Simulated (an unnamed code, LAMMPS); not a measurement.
**Convergence of a linear-scaling basis for Li+ BF4- in dimethyl sulfoxide at 350 K (142 atoms)**

Aim: test how closely localised support functions follow the reference on Li+ BF4- in dimethyl sulfoxide at 350 K (142 atoms), and at what cost. A setting counts as converged where the r.m.s. difference of forces stays under 1 % of the r.m.s. force.

Calculated with the unnamed code; Kohn-Sham DFT, PBE+D4, PAW (set soft_2), plane waves.

### 1. The structure

The cell holds 142 atoms: 26 C, 13 S, 13 O, 78 H, 2 B, 8 F and 2 Li. Cell: a = 11.949 Å, b = 11.949 Å, c = 11.949 Å, α = 90.0°, β = 90.0°, γ = 90.0°. 13 dimethyl sulfoxide, 2 Li+, 2 BF4- placed at random, at 1.17 g/cm³; overlaps pushed apart, then 10 ps at 550 K with stiff harmonic cages for PF6 and BF4 with UFF radii; Joung-Cheatham ions (J. Phys. Chem. B 112, 9020 (2008)); MMFF94 bonds, angles, torsions, charges and radii (Halgren, J. Comput. Chem. 17, 490 (1996)) in harmonic and 12-6 forms; charges of ions scaled by 0.8. Snapshot after 30 ps at 350 K and fixed volume.

What the set-up can't give: The network of contacts between molecules at the start is that of the classical potential that made the cell, and needn't be the one that DFT or experiment would give. The density was typed from a rule of thumb and may lie off the real one at this temperature. The Brillouin zone is sampled at Γ only, in a cell whose shortest periodic width is 12 Å.

### 2. The classical run that made the cell

A classical potential makes the cell.

This step: classical MD, stiff harmonic cages for PF6 and BF4 with UFF radii; Joung-Cheatham ions (J. Phys. Chem. B 112, 9020 (2008)); MMFF94 bonds, angles, torsions, charges and radii (Halgren, J. Comput. Chem. 17, 490 (1996)) in harmonic and 12-6 forms; charges of ions scaled by 0.8 (LAMMPS 22 Jul 2025 - Update 4).

Input file in.lmp:

```
# Li+ BF4- in dimethyl sulfoxide
units real
atom_style full
boundary p p p
bond_style harmonic
angle_style harmonic
dihedral_style opls
improper_style harmonic
special_bonds lj 0 0 0.5 coul 0 0 0.75
read_data data.lmp
neigh_modify delay 0 every 1 check yes one 4000
comm_modify cutoff 12.0
timestep 0.5
thermo_style custom step time temp pe press density
thermo_modify norm yes
# push overlapping molecules apart
pair_style soft 2.6
pair_coeff * * 0.0
variable a equal ramp(1,60)
fix ad all adapt 1 pair soft a * * v_a
velocity all create 550 586813 mom yes dist gaussian
fix lim all nve/limit 0.03
fix lan all langevin 550 550 50 586814 zero yes
thermo 1000
run 3000 post no
unfix ad
pair_style lj/cut/coul/long 9.0
pair_modify mix arithmetic tail yes
pair_coeff 1 1 0.0678 3.3680   # C
pair_coeff 2 2 0.2681 3.6400   # S
pair_coeff 3 3 0.0763 2.9870   # O
pair_coeff 4 4 0.0216 2.5400   # H
pair_coeff 5 5 0.1800 3.6375   # B
pair_coeff 6 6 0.0500 2.9970   # F
# [... 19 lines left out ...]
compute msd all msd com yes
thermo 7500
fix md all nvt temp 350 350 100
run 30000 post no
print "== T350: mean square displacement over the hold $(c_msd[4]:%.2f) A^2"
unfix md
uncompute msd
write_dump all custom T350.dump id type xs ys zs modify sort id
```

Command:

```bash
> lmp -in in.lmp -log none -nocite
```

Numbers of over 12 decimals in the logs are rounded to 6 here.

Output:

```text
LAMMPS (22 Jul 2025 - Update 4)
Reading data file ...
  orthogonal box = (0 0 0) to (11.94921 11.94921 11.94921)
  142 atoms
  orthogonal box = (0 0 0) to (11.94921 11.94921 11.94921)
  137 bonds
  195 angles
  156 dihedrals
WARNING: Bond/angle/dihedral extent > half of periodic box length
   Step          Time           Temp          PotEng         Press         Density
         0   0              550            0.2213144      9496.6056      1.1709986
      1000   500            523.68594      1.3952966      11264.995      1.1709986
      2000   1000           551.43516      1.4898368      12136.641      1.1709986
      3000   1500           495.99861      1.3330143      23507.152      1.1709986
WARNING: Bond/angle/dihedral extent > half of periodic box length
PPPM initialization ...
  G vector (1/distance) = 0.28017525
  grid = 6 6 6
[... 31 lines left out ...]
WARNING: Bond/angle/dihedral extent > half of periodic box length
   Step          Time           Temp          PotEng         Press         Density
[... 4 lines left out ...]
WARNING: Bond/angle/dihedral extent > half of periodic box length
WARNING: Bond/angle/dihedral extent > half of periodic box length
   Step          Time           Temp          PotEng         Press         Density
[... 2 lines left out ...]
     30000   29000          323.05316     -2.0898345      10884.424      1.1709986
     37500   36500          363.41177     -2.0573158      4050.8099      1.1709986
     45000   44000          329.82225     -2.1870195      2345.7261      1.1709986
     47000   46000          343.57378     -2.1715858     -4570.5137      1.1709986
WARNING: Bond/angle/dihedral extent > half of periodic box length
== T350: mean square displacement over the hold 12.26 A^2
```

The input also reads data.lmp (atoms, bonds and types; not printed here).

### 3. Plane-wave single point

The first run uses the default basis; a harder plane-wave run follows as the reference for the support functions.

Input file input.yaml:

```yaml
crystal:
  lattice:
    - [11.94921, 0.0, 0.0]
    - [0.0, 11.94921, 0.0]
    - [0.0, 0.0, 11.94921]
  atoms:
    - { symbol: C, position: [0.76833, 0.22517, 0.14248] }
    - { symbol: S, position: [0.7704, 0.25907, 0.99745] }
    - { symbol: C, position: [0.65765, 0.16531, 0.96212] }
    - { symbol: O, position: [0.87829, 0.21214, 0.94471] }
    - { symbol: H, position: [0.69278, 0.2586, 0.18025] }
    - { symbol: H, position: [0.77301, 0.13565, 0.15314] }
    - { symbol: H, position: [0.84876, 0.25447, 0.1872] }
    - { symbol: H, position: [0.58629, 0.17912, 0.01868] }
    - { symbol: H, position: [0.69608, 0.08107, 0.96564] }
    - { symbol: H, position: [0.63172, 0.18706, 0.88257] }
    - { symbol: C, position: [0.14387, 0.42679, 0.46745] }
    - { symbol: S, position: [0.18883, 0.36574, 0.59986] }
    - { symbol: C, position: [0.10161, 0.24377, 0.58741] }
    - { symbol: O, position: [0.13555, 0.42885, 0.6968] }
    - { symbol: H, position: [0.18621, 0.51091, 0.46506] }
    - { symbol: H, position: [0.16527, 0.37845, 0.3957] }
    - { symbol: H, position: [0.05196, 0.4426, 0.47329] }
    - { symbol: H, position: [0.01501, 0.26656, 0.55585] }
    - { symbol: H, position: [0.09522, 0.20056, 0.67253] }
    - { symbol: H, position: [0.13726, 0.18518, 0.52511] }
    - { symbol: C, position: [0.18252, 0.28218, 0.94245] }
    - { symbol: S, position: [0.22638, 0.25726, 0.0859] }
    - { symbol: C, position: [0.08509, 0.23404, 0.13244] }
    - { symbol: O, position: [0.27575, 0.36631, 0.12496] }
    - { symbol: H, position: [0.11448, 0.35165, 0.94116] }
    - { symbol: H, position: [0.26082, 0.30521, 0.90043] }
    - { symbol: H, position: [0.15151, 0.20538, 0.90536] }
    - { symbol: H, position: [0.05901, 0.14967, 0.11404] }
    - { symbol: H, position: [0.02117, 0.29202, 0.10159] }
    - { symbol: H, position: [0.08613, 0.25087, 0.22163] }
    - { symbol: C, position: [0.4308, 0.48354, 0.40747] }
    - { symbol: S, position: [0.5268, 0.39914, 0.32613] }
    [... 104 atom lines left out ...]
    - { symbol: F, position: [0.22994, 0.77882, 0.18188] }
    - { symbol: F, position: [0.3342, 0.61987, 0.13679] }
    - { symbol: F, position: [0.26162, 0.6344, 0.30473] }
    - { symbol: F, position: [0.39882, 0.76202, 0.26476] }
    - { symbol: Li, position: [0.40479, 0.46333, 0.09535] }
    - { symbol: Li, position: [0.77584, 0.71415, 0.85594] }
kpoints:
  mp_grid: { grid: [1, 1, 1] }
hamiltonian:
  xc: pbe
  dispersion: d4
scf:
  occupations: { method: fixed }
output:
  forces: true
  stress: true
  populations: intrinsic
  dos:
    method: { smearing: { sigma: 0.1 } }
    de: 0.1
    projected: { site_lists: { B: [B], C: [C], F: [F], H: [H], Li: [Li] } }
  eigenvalues: true
  write_density: true
  write_potential: true
  volumetric_format: npy
  elf: true
```

Command:

```bash
> dft run input.yaml --threads 8 --pin off --max-ram 15872MiB --backend cpu --events-out ev --progress --plain --runs-dir out
```

Output:

```text
Engine: dft, x86_64-unknown-linux-gnu
Pseudopotentials: kind: paw
Pseudopotential: C, paw, valence charge 4, recommended cutoff 420 eV (normal), C.paw
Pseudopotential: S, paw, valence charge 6, recommended cutoff 420 eV (normal), S.paw
Pseudopotential: O, paw, valence charge 6, recommended cutoff 420 eV (normal), O.paw
Pseudopotential: H, paw, valence charge 1, recommended cutoff 420 eV (normal), H.paw
Pseudopotential: B, paw, valence charge 3, recommended cutoff 420 eV (normal), B.paw
Pseudopotential: F, paw, valence charge 7, recommended cutoff 420 eV (normal), F.paw
Pseudopotential: Li, paw, valence charge 3, recommended cutoff 420 eV (normal), Li.paw
[... 5 lines on functional and potentials left out ...]
Crystal: 142 atoms, lattice volume = 1706.151 Å³
Basis set: ecut = 420 eV, 33371 PW (Γ), exchange–correlation on 160×160×160 points (8 copies of the dense FFT grid, shifted against one another)
Bands: 345, of which v1, the nominal top of the filled ones, is band 203 counted from 1 (202 counted from 0)
Symmetry: 1 space group operations
Space group: P1 (ITA 1), of the structure as read, at distance tolerance 1.2e-4 Å
k-points: 1
[... 15 lines on functional and potentials left out ...]
Initial density: superposition of atomic densities (neutral atoms: chi_scale 0, normalization atom), corrected by the library's trained network
Initial wavefunctions: pseudopotential atomic-orbital guess
Functional: x = pbe(κ = 0.804, μ = 0.219515), c = pbe(β = 0.066725)
SCF iter   1: F=—  HF=-34071.956228 eV  |F-HF|=—  |Δ(HF+E_count)|=         —  Δρ=6.98e-3  dr2=1.21e0  ethr=1.77e-3  ⟨swp⟩=5.0  Hψ=1263  notcnv=0  defer=138
preconditioner: auto → Resta (q_TF=auto, 2.148 Å⁻¹)  ε∞=2.6  [insulator: Δε(μ)=4.093 eV  Ē_g=13.468 eV  n_scr=256 (ndim 8)  ℏωp=17.1 eV  f_vac=0.227  ε∞_Penn≈2.6]
SCF iter   2: F=—  HF=-34071.703608 eV  |F-HF|=—  |Δ(HF+E_count)|=   2.53e-1  Δρ=4.32e-3  dr2=2.43e-1  ethr=2.98e-4  ⟨swp⟩=2.0  Hψ=589  notcnv=0  defer=138
SCF iter   3: F=—  HF=-34071.667269 eV  |F-HF|=—  |Δ(HF+E_count)|=   3.63e-2  Δρ=1.52e-3  dr2=6.88e-2  ethr=5.98e-5  ⟨swp⟩=2.0  Hψ=406  notcnv=0  defer=140
SCF iter   4: F=—  HF=-34071.660418 eV  |F-HF|=—  |Δ(HF+E_count)|=   6.85e-3  Δρ=7.83e-4  dr2=1.94e-2  ethr=1.69e-5  ⟨swp⟩=2.0  Hψ=294  notcnv=0  defer=140
SCF iter   5: F=—  HF=-34071.657107 eV  |F-HF|=—  |Δ(HF+E_count)|=   3.31e-3  Δρ=3.06e-4  dr2=2.44e-3  ethr=4.77e-6  ⟨swp⟩=3.0  Hψ=588  notcnv=0  defer=140
SCF iter   6: F=—  HF=-34071.656651 eV  |F-HF|=—  |Δ(HF+E_count)|=   4.56e-4  Δρ=1.07e-4  dr2=2.44e-4  ethr=6.01e-7  ⟨swp⟩=2.0  Hψ=409  notcnv=0  defer=140
SCF iter   7: F=—  HF=-34071.656645 eV  |F-HF|=—  |Δ(HF+E_count)|=   6.40e-6  Δρ=4.30e-5  dr2=3.29e-5  ethr=6.01e-8  ⟨swp⟩=2.0  Hψ=405  notcnv=0  defer=138
SCF iter   8: F=—  HF=-34071.656919 eV  |F-HF|=—  |Δ(HF+E_count)|=   2.74e-4  Δρ=1.46e-5  dr2=3.59e-6  ethr=8.09e-9  ⟨swp⟩=2.0  Hψ=405  notcnv=0  defer=132
SCF iter   9: F=—  HF=-34071.656920 eV  |F-HF|=—  |Δ(HF+E_count)|=   1.02e-6  Δρ=8.77e-6  dr2=1.20e-6  ethr=8.83e-10  ⟨swp⟩=2.0  Hψ=414  notcnv=0  defer=132
SCF iter  10: F=—  HF=-34071.656920 eV  |F-HF|=—  |Δ(HF+E_count)|=   4.33e-8  Δρ=2.75e-6  dr2=1.22e-7  ethr=2.95e-10  ⟨swp⟩=2.0  Hψ=407  notcnv=0  defer=132
SCF iter  11: F=-34071.656920 eV  HF=-34071.656920 eV  |F-HF|=9.12e-9  |Δ(HF+E_count)|=   5.30e-8  Δρ=1.36e-6  dr2=2.82e-8  ethr=2.46e-11  ⟨swp⟩=21.0  Hψ=3467  notcnv=0
SCF 1 converged in 11 iterations: F = -34071.656920 eV  dr2 = 2.82e-8
  greatest PAW one-centre occupation: 1.000 electrons in one spin orbital (limit 2), on the Li atom at site 141 (counted from 0), in its partial waves of l = 0
WARN: The input density's exchange-correlation potential varies sharply where the density is thin. Do not read a vacuum level from v_tot or v_xc, or from such a field of the output density. On a cell that repeats whose density bears no net charge and no dipole along the vacuum's axis use v_es (v_loc + v_h of the components); [...]
SCF converged after 11 iterations
Free energy (F): -34071.656920 eV
Harris-Foulkes:  -34071.656920 eV  (|F-HF|=9.12e-9)
Internal energy: -34071.656920 eV  (E = F + TS)
E sigma→0 (E₀):  -34071.656920 eV
Fermi energy:    0.156639 eV
--- Per-component energies (eV) ---
  E_band       = -3252.921882
  E_kinetic    = 8943.700374
  E_local      = -29840.791424  (includes V_loc(G=0)·N_el)
  E_nonlocal   = 2377.474258
  E_hartree    = 11163.021308
  E_xc         = -4895.690661
  E_vxc        = -5730.908523  (∫ρ·V_xc dr)
  E_paw        = -14295.240245  (= ΣΔE_a)
  E_vpaw       = -1328.373863  (= ΣTr[D̂ρ^β])
  E_aug_tail   = -0.057307  (compensation charges beyond the density's cutoff)
  E_ewald      = -7516.721340
  E_disp       = -7.351883  (pairwise vdW)
  E_smearing   = -0.000000  (= −TS)
  E_closure    = -0.000000  (closes the sum)
  Σ components = -34071.656920   (vs F -34071.656920, Δ=0.00e0)
--- Forces (eV/Å), atoms counted from 1 ---
  atom   1  C      1.97821252     0.25300851     1.09044066
  atom   2  S      1.08023889     0.40409448    -0.60304798
  atom   3  C      0.66275491    -0.69454750     1.85120218
  atom   4  O     -1.06832954     0.16670256     0.56714184
  atom   5  H     -0.15738388     0.21586747     0.20785141
  atom   6  H     -0.27680611    -0.74529490     0.00214935
  atom   7  H     -1.46908806     0.06312484    -0.77037109
  atom   8  H      0.24631499    -0.17502132     0.09262041
  atom   9  H     -0.48173821     0.14633964    -0.01618275
  atom  10  H     -0.59540341     0.28154779    -2.35853135
  atom  11  C     -0.57664434     2.20439369     1.26273021
  atom  12  S     -0.35187927    -0.49888565     0.39603240
  atom  13  C     -1.04202663    -1.09421449     0.25639728
  atom  14  O      0.28663617     0.33606229    -0.45005866
[...]
atom 141  Li     0.04277119    -0.25441882     0.66418706
  atom 142  Li     0.18457263    -0.34345452    -0.53580386
  max |Σ_I F_I| component: 8.56e-5 eV/Å
--- Stress (GPa, compression-positive) ---
       -0.355002       0.431028      -0.503758
        0.431032       1.064548      -0.158014
       -0.503762      -0.158016       1.082685
  P = ⅓ Tr σ = 0.5974 GPa (5.974 kbar)
--- Band table (eV) ---
  k-point 0: bands = ["-44.1284", "-43.1686", "-24.5602", "-23.9758", [... 329 levels ...], "10.1098", "10.1867", "10.2424", "10.2549", "10.2850", "10.3674", "10.3905", "10.4300", "10.4840", "10.5541", "10.5605", "10.6156"]
--- intrinsic populations: 142 sites ---
  site symbol       q [e]
     0      C      4.6824
     1      S      4.8762
     2      C      4.6977
[...]
141     Li      2.2984
  spilling = 0.000000 (of n_electrons = 406.000000)
```

Elapsed: 10 s, on 8 threads of AMD EPYC 9B14 (Zen 4), shared host; peak memory 2.2 GiB; 70 s of CPU time.

The program notes that the exchange-correlation potential is rough where the density is thin.

Numbers from this run:

| Item | Value |
| --- | --- |
| free energy | -34071.6569 eV |
| free energy per atom | -239.9412 eV/atom |
| SCF cycles | 11 |
| pressure | 0.5974 GPa |
| r.m.s. force component | 0.8443 eV/Å |
| longest force | 5.209 eV/Å |
| Fermi energy | 0.1566 eV |
| gap (highest filled to lowest empty level) | 3.644 eV |

The r.m.s. force component of 0.84 eV/Å and the pressure of 0.60 GPa set the scale for the differences below.

### 4. Plane waves at 750 eV (750 eV)

The grid of the support functions holds more waves than the default cutoff, so they are judged against a harder plane-wave run.

input.yaml, the sections that differ from step 3:

```yaml
output:
  forces: true
  eigenvalues: true
basis:
  ecutwfc: "750 eV"
# crystal, kpoints, hamiltonian, scf: as in step 3
```

Output:

```text
[...]
Crystal: 142 atoms, lattice volume = 1706.151 Å³
Basis set: ecut = 750 eV, 79501 PW (Γ), exchange–correlation on 216×216×216 points (8 copies of the dense FFT grid, shifted against one another)
Bands: 345, of which v1, the nominal top of the filled ones, is band 203 counted from 1 (202 counted from 0)
Symmetry: 1 space group operations
[...]
k-points: 1
[...]
SCF iter   1: F=—  HF=-34072.401128 eV  |F-HF|=—  |Δ(HF+E_count)|=         —  Δρ=7.06e-3  dr2=1.21e0  ethr=1.77e-3  ⟨swp⟩=5.0  Hψ=1265  notcnv=0  defer=136
[...]
SCF iter   3: F=—  HF=-34072.110337 eV  |F-HF|=—  |Δ(HF+E_count)|=   3.71e-2  Δρ=1.54e-3  dr2=6.88e-2  ethr=6.06e-5  ⟨swp⟩=2.0  Hψ=406  notcnv=0  defer=30
automatic band count: iteration 3 solves 235 bands in place of 345: the levels show a gap, and the empty bands left out lie too high to hold charge; the band table lists the bands solved (type scf.n_extra_bands for more)
SCF iter   4: F=—  HF=-34072.103427 eV  |F-HF|=—  |Δ(HF+E_count)|=   6.91e-3  Δρ=7.78e-4  dr2=1.90e-2  ethr=1.69e-5  ⟨swp⟩=3.0  Hψ=295  notcnv=0  defer=30
SCF iter   5: F=—  HF=-34072.100213 eV  |F-HF|=—  |Δ(HF+E_count)|=   3.21e-3  Δρ=3.14e-4  dr2=2.49e-3  ethr=4.68e-6  ⟨swp⟩=3.0  Hψ=404  notcnv=0  defer=30
[...]
SCF iter  10: F=—  HF=-34072.101858 eV  |F-HF|=—  |Δ(HF+E_count)|=   2.15e-8  Δρ=2.65e-6  dr2=1.14e-7  ethr=2.99e-10  ⟨swp⟩=2.0  Hψ=407  notcnv=0  defer=25
SCF iter  11: F=-34072.101858 eV  HF=-34072.101858 eV  |F-HF|=8.00e-9  |Δ(HF+E_count)|=   5.22e-8  Δρ=1.31e-6  dr2=2.57e-8  ethr=2.46e-11  ⟨swp⟩=14.0  Hψ=1141  notcnv=0
SCF 1 converged in 11 iterations: F = -34072.101858 eV  dr2 = 2.57e-8
[...]
SCF converged after 11 iterations
Free energy (F): -34072.101858 eV
[...]
Internal energy: -34072.101858 eV  (E = F + TS)
E sigma→0 (E₀):  -34072.101858 eV
Fermi energy:    0.156138 eV
[...]
Σ components = -34072.101858   (vs F -34072.101858, Δ=0.00e0)
--- Forces (eV/Å), atoms counted from 1 ---
  atom   1  C      1.97745681     0.24940185     1.09702770
  atom   2  S      1.08023041     0.40300280    -0.60227969
  atom   3  C      0.65777351    -0.69809027     1.84843091
  atom   4  O     -1.06924696     0.16693333     0.56735824
[...]
atom 142  Li     0.18514941    -0.34352378    -0.53565564
  max |Σ_I F_I| component: 7.63e-5 eV/Å
--- Band table (eV) ---
[...]
```

Wall time 11 s (8 threads); peak memory 4.4 GiB.

Forces differ from the reference by 4.5 meV/Å r.m.s., 0.53 % of their size, within a tolerance of 1 %; the energy by -3.1 meV/atom.

(Continued in part 2 of 4.)

[Logs are printed without paths, hosts, clocks, repeated set-up lines and the standing remarks that a program may print on its own settings, such as how far it seeks lower states.]

[Hosts, paths, dates, database ids (printed as entryN), source tags and the programs' standing remarks are cut or masked in the printed files.]

[The MMFF94 radii named for the starting cell were scaled by 0.96; in molecules described by MMFF94, hydrogen bound to N, O or S took a small fixed 12-6 site in their place.]
